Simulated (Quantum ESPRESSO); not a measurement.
## MgAl2C2 (P-3m1): cell and dielectric tensors by ph.x

Aim: the relaxed cell of MgAl2C2 (P-3m1) and its electronic and static dielectric tensors, which screen a charged defect from its periodic copies.

Method: Quantum ESPRESSO plane-wave DFT, PBEsol, GBRV 1.5 PBEsol potentials, in Quantum ESPRESSO 7.5.

**1. The starting structure**

The structure is trigonal, space group P-3m1 (No. 164). Conventional cell: a = 3.391 Å, b = 3.391 Å, c = 5.824 Å, α = 90.00°, β = 90.00°, γ = 120.00°. Nearest to Mg lie 6 C at 2.51 Å. Nearest to Al lie 4 C at 2.01 to 2.21 Å. Nearest to C lie 4 Al at 2.01 to 2.21 Å and 3 Mg at 2.51 Å. Farther neighbours are not listed.

**2. Relaxing cell and atoms**

Linear response needs a structure at rest, so cell and atoms are relaxed first, and a last SCF run takes the basis of the final cell.

pw.in

```
&CONTROL
  calculation = 'vc-relax'
  prefix = 'pwscf'
  outdir = './tmp'
  pseudo_dir = './pseudo'
  tprnfor = .true.
  tstress = .true.
  disk_io = 'low'
  nstep = 70
  forc_conv_thr = 0.00019
  etot_conv_thr = 0.0001
/
&SYSTEM
  ibrav = 0
  A = 3.3906462
  nat = 5
  ntyp = 3
  ecutwfc = 40
  ecutrho = 324
  nbnd = 16
  occupations = 'fixed'
/
&ELECTRONS
  conv_thr = 5d-09
  electron_maxstep = 100
  mixing_beta = 0.5
/
&IONS
  ion_dynamics = 'bfgs'
/
&CELL
  press_conv_thr = 0.3
/
ATOMIC_SPECIES
Mg    24.3050 mg_pbesol_v1.4.uspp.F.UPF
Al    26.9815 al_pbesol_v1.uspp.F.UPF
C     12.0110 c_pbesol_v1.2.uspp.F.UPF
CELL_PARAMETERS alat
   1.0000000000    0.0000000000    0.0000000000
  -0.5000000000    0.8660253907    0.0000000000
   0.0000000000    0.0000000000    1.7175829197
ATOMIC_POSITIONS alat
Mg     0.0000000000    0.0000000000    0.0000000000
Al     0.5000000050    0.2886751273    0.6011694802
Al    -0.0000000050    0.5773502633    1.1164134396
C     -0.0000000050    0.5773502633    0.4638847950
C      0.5000000050    0.2886751273    1.2536981248
K_POINTS automatic
9 9 5 0 0 0
```

On the command line:

```bash
$ OMP_NUM_THREADS=1 mpirun -n 4 pw.x -nk 4 -in pw.in > pw.out
```

The log of the run:

```text
[shortened: banners, details of potentials and solvers, and blank lines are left out]
     Message from routine setup:
     using ibrav=0 with symmetry is DISCOURAGED, use correct ibrav instead
     K-points division:     npool     =       4
     G-vector sticks info
     bravais-lattice index     =            0
     lattice parameter (alat)  =       6.4074  a.u.
     unit-cell volume          =     391.2842 (a.u.)^3
     number of atoms/cell      =            5
     number of atomic types    =            3
     number of electrons       =        24.00
     number of Kohn-Sham states=           16
     kinetic-energy cutoff     =      40.0000  Ry
     charge density cutoff     =     324.0000  Ry
     scf convergence threshold =      5.0E-09
     mixing beta               =       0.5000
     number of iterations used =            8  plain     mixing
     energy convergence thresh.=      1.0E-04
     force convergence thresh. =      1.9E-04
     press convergence thresh. =      3.0E-01
     Exchange-correlation= SLA  PW   PSX  PSC
                           (   1   4  10   8   0   0   0)
     nstep                     =           70
     crystal axes: (cart. coord. in units of alat)
               a(1) = (   1.000000   0.000000   0.000000 )
               a(2) = (  -0.500000   0.866025   0.000000 )
               a(3) = (   0.000000   0.000000   1.717583 )
     PseudoPot. # 1 for Mg read from file:
     mg_pbesol_v1.4.uspp.F.UPF
     Pseudo is Ultrasoft, Zval = 10.0
[...]
PseudoPot. # 2 for Al read from file:
     al_pbesol_v1.uspp.F.UPF
     Pseudo is Ultrasoft + core correction, Zval =  3.0
[...]
PseudoPot. # 3 for C  read from file:
     c_pbesol_v1.2.uspp.F.UPF
     Pseudo is Ultrasoft + core correction, Zval =  4.0
     atomic species   valence    mass     pseudopotential
     Mg               10.00    24.30500     Mg( 1.00)
     Al                3.00    26.98150     Al( 1.00)
     C                 4.00    12.01100     C ( 1.00)
     12 Sym. Ops., with inversion, found
     site n.     atom                  positions (alat units)
         1        Mg     tau(   1) = (   0.0000000   0.0000000   0.0000000  )
         2        Al     tau(   2) = (   0.5000000   0.2886751   0.6011695  )
[...]
number of k points=    50
                       cart. coord. in units 2pi/alat
        k(    1) = (   0.0000000   0.0000000   0.0000000), wk =   0.0049383
        k(    2) = (   0.0000000   0.0000000   0.1164427), wk =   0.0098765
[...]
Dense  grid:    38547 G-vectors     FFT dimensions: (  40,  40,  64)
     Smooth grid:    13347 G-vectors     FFT dimensions: (  25,  25,  45)
     starting charge      23.6950, renormalised to      24.0000
     Self-consistent Calculation
     iteration #  1     ecut=    40.00 Ry     beta= 0.50
     total energy              =    -161.12668007 Ry
     estimated scf accuracy    <       1.01122562 Ry
     iteration #  2     ecut=    40.00 Ry     beta= 0.50
[...]
total energy              =    -161.42200293 Ry
     estimated scf accuracy    <       0.00000015 Ry
     iteration #  9     ecut=    40.00 Ry     beta= 0.50
[...]
k = 0.0000 0.0000 0.0000 (  1655 PWs)   bands (ev):
   -66.5752 -33.5441 -33.5310 -33.5310  -4.9196  -2.3698   1.8394   7.2395
     7.2395   8.0839   8.1349   8.1349  11.4927  12.7128  14.8530  14.8530
          k = 0.0000 0.0000 0.1164 (  1684 PWs)   bands (ev):
   -66.5752 -33.5441 -33.5310 -33.5310  -4.8245  -2.6623   2.4041   7.1945
     7.2878   7.2878   8.0742   8.0742  11.9995  12.9849  14.8065  14.8124
     [... the bands of further k-points are left out ...]
     highest occupied, lowest unoccupied level (ev):     8.3007   10.0538
!    total energy              =    -161.42200295 Ry
     estimated scf accuracy    <          4.4E-09 Ry
[...]
convergence has been achieved in   9 iterations
     Forces acting on atoms (cartesian axes, Ry/au):
     atom    1 type  1   force =     0.00000000   -0.00000000    0.00000000
     atom    2 type  2   force =     0.00000000    0.00000000    0.00050913
[...]
Total force =     0.001653     Total SCF correction =     0.000104
          total   stress  (Ry/bohr**3)                   (kbar)     P=      -24.45
  -0.00016562  -0.00000000   0.00000000          -24.36       -0.00        0.00
  -0.00000000  -0.00016562   0.00000000           -0.00      -24.36        0.00
[...]
number of scf cycles    =   1
     number of bfgs steps    =   0
     enthalpy           new  =    -161.4220029483 Ry
     new trust radius        =       0.0165620856 bohr
[...]
new unit-cell volume =    386.42614 a.u.^3 (    57.26245 Ang^3 )
[...]
CELL_PARAMETERS (alat=  6.40739270)
   0.995859420  -0.000000000   0.000000000
  -0.497929710   0.862439543   0.000000000
[...]
ATOMIC_POSITIONS (alat)
Mg              -0.0000000000       -0.0000000000        0.0000000000
Al               0.4979297151        0.2874798449        0.5987318826
[...]
Self-consistent Calculation
     iteration #  1     ecut=    40.00 Ry     beta= 0.50
     total energy              =    -161.42249202 Ry
     estimated scf accuracy    <       0.00005424 Ry
[... 45 further cycles ...]
     iteration #  3     ecut=    40.00 Ry     beta= 0.50
[...]
c_bands:  1 eigenvalues not converged
[...]
total energy              =    -161.42253718 Ry
     estimated scf accuracy    <          5.8E-11 Ry
     iteration # 12     ecut=    40.00 Ry     beta= 0.50
     End of self-consistent calculation
          k = 0.0000 0.0000 0.0000 (  1629 PWs)   bands (ev):
   -66.3082 -33.2803 -33.2644 -33.2644  -4.8359  -2.2233   1.9625   7.4108
     7.4108   8.3015   8.3210   8.3210  11.8623  12.9944  15.0962  15.0963
          k = 0.0000 0.0000 0.1175 (  1654 PWs)   bands (ev):
   -66.3082 -33.2803 -33.2644 -33.2644  -4.7374  -2.5300   2.5447   7.4115
     7.4614   7.4614   8.2575   8.2575  12.3384  13.2884  15.0436  15.0437
     [... the bands of further k-points are left out ...]
     highest occupied, lowest unoccupied level (ev):     8.5086   10.2710
!    total energy              =    -161.42253718 Ry
     estimated scf accuracy    <          1.3E-12 Ry
     The total energy is the sum of the following terms:
     one-electron contribution =     -98.73940703 Ry
     hartree contribution      =      57.07140142 Ry
     xc contribution           =     -32.60748703 Ry
     ewald contribution        =     -87.14704454 Ry
     convergence has been achieved in  12 iterations
     Forces acting on atoms (cartesian axes, Ry/au):
     atom    1 type  1   force =    -0.00000000   -0.00000000   -0.00000000
     atom    2 type  2   force =     0.00000000    0.00000000   -0.00003388
[...]
Total force =     0.000054     Total SCF correction =     0.000001
          total   stress  (Ry/bohr**3)                   (kbar)     P=       -0.12
  -0.00000116   0.00000000   0.00000000           -0.17        0.00        0.00
   0.00000000  -0.00000116  -0.00000000            0.00       -0.17       -0.00
[...]
JOB DONE.
```

Run time: 68 s. Hardware: 4 MPI ranks of Intel Xeon Platinum 8259CL at 2.50GHz (Skylake/Cascade Lake), shared host; peak memory 0.46 GiB; 4.5 min of CPU time.

The volume goes from 57.98 to 56.93 Å³, a change of -1.8 %.

**3. Response to a field and to displacements**

After an SCF run on the relaxed cell, ph.x solves the response to a uniform field (electronic tensor, Born charges) and to each displacement at the zone centre; dynmat.x imposes the sum rule and adds the polar modes' share, which gives the static tensor.

pw.in

```
&CONTROL
  calculation = 'scf'
  prefix = 'pwscf'
  outdir = './tmp'
  pseudo_dir = './pseudo'
  tprnfor = .true.
  disk_io = 'low'
/
&SYSTEM
  ibrav = 0
  A = 3.37476917
  nat = 5
  ntyp = 3
  ecutwfc = 40
  ecutrho = 324
  nbnd = 16
  occupations = 'fixed'
/
&ELECTRONS
  conv_thr = 5d-09
  electron_maxstep = 100
  mixing_beta = 0.5
/
ATOMIC_SPECIES
Mg    24.3050 mg_pbesol_v1.4.uspp.F.UPF
Al    26.9815 al_pbesol_v1.uspp.F.UPF
C     12.0110 c_pbesol_v1.2.uspp.F.UPF
CELL_PARAMETERS alat
   0.9999999990    0.0000000000    0.0000000000
  -0.4999999995    0.8660253897    0.0000000000
   0.0000000000    0.0000000000    1.7104406905
ATOMIC_POSITIONS alat
Mg     0.0000000000    0.0000000000    0.0000000000
Al     0.5000000045    0.2886751270    0.5985343536
Al    -0.0000000050    0.5773502626    1.1119063370
C     -0.0000000050    0.5773502626    0.4604762209
C      0.5000000045    0.2886751270    1.2499644697
K_POINTS automatic
8 8 4 0 0 0
```

ph.in

```
dielectric tensors
&INPUTPH
  prefix = 'pwscf'
  outdir = './tmp'
  tr2_ph = 1d-15
  epsil = .true.
  trans = .true.
  fildyn = 'dyn'
  alpha_mix(1) = 0.5
/
0.0 0.0 0.0
```

dynmat.in

```
&INPUT
  fildyn = 'dyn'
  asr = 'crystal'
  lperm = .true.
/
```

On the command line:

```bash
$ OMP_NUM_THREADS=1 mpirun -n 4 pw.x -nk 4 -in pw.in > pw.out
$ OMP_NUM_THREADS=1 mpirun -n 4 ph.x -nk 4 -in ph.in > ph.out
$ OMP_NUM_THREADS=1 dynmat.x -in dynmat.in > dynmat.out
```

The log of the run:

```text
[shortened: banners, details of potentials and solvers, and blank lines are left out]
[banner, memory and clock lines left out]
     ./tmp/pwscf.save/
     IMPORTANT: XC functional enforced from input :
     Exchange-correlation= PBESOL
                           (   1   4  10   8   0   0   0)
     Any further DFT definition will be discarded
     Please, verify this is what you really want
     G-vector sticks info
     Number and degeneracy of irreps per q-point
       N         xq(1)         xq(2)         xq(3)   N irreps
       1   0.000000000   0.000000000   0.000000000      10
        1   1   2   2   1   1   1   2   2   2
     Calculation of q =    0.0000000   0.0000000   0.0000000
     dielectric tensors
     bravais-lattice index     =            0
     lattice parameter (alat)  =       6.3774  a.u.
     unit-cell volume          =     384.2089 (a.u.)^3
     number of atoms/cell      =            5
     number of atomic types    =            3
     kinetic-energy cut-off    =      40.0000  Ry
     charge density cut-off    =     324.0000  Ry
     convergence threshold     =      1.0E-15
     beta                      =       0.5000
     number of iterations used =            4
     Exchange-correlation= PBESOL
                           (   1   4  10   8   0   0   0)
     crystal axes: (cart. coord. in units of alat)
               a(1) = (  1.0000  0.0000  0.0000 )
               a(2) = ( -0.5000  0.8660  0.0000 )
               a(3) = (  0.0000  0.0000  1.7104 )
     Atoms inside the unit cell:
     site n.  atom      mass           positions (alat units)
        1  Mg     24.3050   tau(    1) = (    0.00000    0.00000    0.00000  )
        2  Al     26.9815   tau(    2) = (    0.50000    0.28868    0.59853  )
        3  Al     26.9815   tau(    3) = (   -0.00000    0.57735    1.11191  )
        4  C      12.0110   tau(    4) = (   -0.00000    0.57735    0.46048  )
        5  C      12.0110   tau(    5) = (    0.50000    0.28868    1.24996  )
     Computing dynamical matrix for
                    q = (   0.0000000   0.0000000   0.0000000 )
     13 Sym.Ops. (with q -> -q+G )
     G cutoff =  333.7883  (  37887 G-vectors)     FFT grid: ( 40, 40, 64)
     G cutoff =  164.8337  (  13165 G-vectors)  smooth grid: ( 25, 25, 45)
     number of k points=    35
                       cart. coord. in units 2pi/alat
        k(    1) = (   0.0000000   0.0000000   0.0000000), wk =   0.0078125
[... left out ...]
     PseudoPot. # 1 for Mg read from file:
     mg_pbesol_v1.4.uspp.F.UPF
     Pseudo is Ultrasoft, Zval = 10.0
[...]
PseudoPot. # 2 for Al read from file:
     al_pbesol_v1.uspp.F.UPF
     Pseudo is Ultrasoft + core correction, Zval =  3.0
[...]
PseudoPot. # 3 for C  read from file:
     c_pbesol_v1.2.uspp.F.UPF
     Pseudo is Ultrasoft + core correction, Zval =  4.0
     Mode symmetry, D_3d (-3m)  point group:
     Electric field:
     Dielectric constant
     Born effective charges as d Force / d E
     Atomic displacements:
     There are   10 irreducible representations
     Representation     1      1 modes -  To be done
     Representation     2      1 modes -  To be done
[... left out ...]
      Ez  (        0.00000        0.00000       -3.37890 )
           atom    5  C     Mean Z*:       -3.32274
      Ex  (       -3.29465        0.00000        0.00000 )
      Ey  (        0.00000       -3.29465        0.00000 )
      Ez  (        0.00000        0.00000       -3.37890 )
          Effective charges Sum: Mean:       -0.02178
             -0.04489        0.00000        0.00000
[... left out ...]
          Effective charges (d Force / dE) in cartesian axis with asr applied:
           atom    1  Mg    Mean Z*:        2.28282
      E*x (        2.03075        0.00000       -0.00000 )
      E*y (        0.00000        2.03075        0.00000 )
      E*z (        0.00000       -0.00000        2.78696 )
           atom    2  Al    Mean Z*:        2.17697
      E*x (        2.27030       -0.00000        0.00000 )
      E*y (       -0.00000        2.27030       -0.00000 )
      E*z (        0.00000        0.00000        1.99031 )
           atom    3  Al    Mean Z*:        2.17697
      E*x (        2.27030       -0.00000       -0.00000 )
      E*y (       -0.00000        2.27030       -0.00000 )
      E*z (        0.00000       -0.00000        1.99031 )
           atom    4  C     Mean Z*:       -3.31838
      E*x (       -3.28567       -0.00000       -0.00000 )
      E*y (       -0.00000       -3.28567       -0.00000 )
      E*z (        0.00000       -0.00000       -3.38379 )
           atom    5  C     Mean Z*:       -3.31838
      E*x (       -3.28567        0.00000       -0.00000 )
      E*y (        0.00000       -3.28567       -0.00000 )
      E*z (        0.00000       -0.00000       -3.38379 )
     Representation #   1 mode #   1
     Self-consistent Calculation
[... left out ...]
     Self-consistent Calculation
[... left out ...]
     Self-consistent Calculation
[... left out ...]
          Dielectric constant in cartesian axis
          (       7.781086815      -0.000000000       0.000000000 )
          (      -0.000000000       7.781087022       0.000000000 )
          (       0.000000000       0.000000000       8.838378781 )
[... left out ...]
     freq (    1) =      -0.323720 [THz] =     -10.798143 [cm-1]
     freq (    2) =       0.304663 [THz] =      10.162470 [cm-1]
     freq (    3) =       0.304663 [THz] =      10.162470 [cm-1]
     freq (    4) =       6.525535 [THz] =     217.668421 [cm-1]
     freq (    5) =       6.525535 [THz] =     217.668424 [cm-1]
     freq (    6) =       8.573846 [THz] =     285.992725 [cm-1]
     freq (    7) =       9.069902 [THz] =     302.539361 [cm-1]
     freq (    8) =       9.069902 [THz] =     302.539366 [cm-1]
     freq (    9) =      11.450808 [THz] =     381.957840 [cm-1]
     freq (   10) =      14.433176 [THz] =     481.438938 [cm-1]
     freq (   11) =      16.914493 [THz] =     564.206770 [cm-1]
     freq (   12) =      19.396903 [THz] =     647.011053 [cm-1]
     freq (   13) =      19.396904 [THz] =     647.011063 [cm-1]
     freq (   14) =      19.509206 [THz] =     650.757071 [cm-1]
     freq (   15) =      19.509206 [THz] =     650.757081 [cm-1]
[... left out ...]
     freq (   1-   1) =        -10.8  [cm-1]   --> A_2u L_2'       I
     freq (   2-   3) =         10.2  [cm-1]   --> E_u  L_3'       I
     freq (   4-   5) =        217.7  [cm-1]   --> E_u  L_3'       I
     freq (   6-   6) =        286.0  [cm-1]   --> A_2u L_2'       I
     freq (   7-   8) =        302.5  [cm-1]   --> E_g  L_3        R
     freq (   9-   9) =        382.0  [cm-1]   --> A_1g L_1        R
     freq (  10-  10) =        481.4  [cm-1]   --> A_2u L_2'       I
     freq (  11-  11) =        564.2  [cm-1]   --> A_1g L_1        R
     freq (  12-  13) =        647.0  [cm-1]   --> E_g  L_3        R
     freq (  14-  15) =        650.8  [cm-1]   --> E_u  L_3'       I
```

Elapsed: 4.7 min, on 4 MPI ranks; peak memory 0.52 GiB; 19 min of CPU time.

dynmat.x ends with

```
# mode   [cm-1]    [THz]      IR
    1      0.00    0.0000    0.0000
    2      0.00    0.0000    0.0000
    3      0.00    0.0000    0.0000
    4    217.57    6.5225    5.5540
    5    217.57    6.5225    5.5540
    6    285.57    8.5612   45.3856
    7    302.54    9.0699    0.0000
    8    302.54    9.0699    0.0000
    9    381.96   11.4508    0.0000
   10    481.55   14.4366   12.7490
   11    564.21   16.9145    0.0000
   12    647.01   19.3969    0.0000
   13    647.01   19.3969    0.0000
   14    650.77   19.5097   48.6484
   15    650.77   19.5097   48.6484

Electronic dielectric permittivity tensor (relative, adimensional)
         7.781087   -0.000000    0.000000
        -0.000000    7.781087    0.000000
         0.000000    0.000000    8.838379

 ... with zone-center polar mode contributions
        16.479710   -0.000000   -0.000000
        -0.000000   16.479710   -0.000000
        -0.000000   -0.000000   31.746092
```

Electronic dielectric tensor:

```
7.78 0.00 0.00
0.00 7.78 0.00
0.00 0.00 8.84
```

Static dielectric tensor:

```
16.48  0.00  0.00
 0.00 16.48  0.00
 0.00  0.00 31.75
```

Optical modes at the zone centre without the long-range field (cm⁻¹): 218, 218, 286, 303, 303, 382, 482, 564, 647, 647, 651, 651.

**4. Outcome**

| Quantity | Value |
| --- | --- |
| electronic dielectric constant, mean | 8.13 |
| static dielectric constant, mean | 21.57 |
| lowest optical mode | 218 cm⁻¹ |
| highest optical mode without the long-range field | 651 cm⁻¹ |

**Reading.** The electrons alone screen by 8.13 on average and the ions raise this to 21.57, so the ions give 62 % of the static constant. The static tensor is anisotropic, from 16.48 to 31.75. All optical modes are real, so the cell is stable against zone-centre distortions; other wavevectors weren't tested. Before the sum rule the lowest modes stood at -11 cm⁻¹, a measure of the numerical error of soft modes. A semilocal functional tends to give too large an electronic constant, the mesh wasn't converged for it, and all is harmonic and at 0 K.

[Logs are printed without paths, hosts, clocks, repeated set-up lines and the standing remarks that a program may print on its own settings, such as how far it seeks lower states.]

[Hosts, paths, dates, database ids (printed as entryN), source tags and the programs' standing remarks are cut or masked in the printed files.]
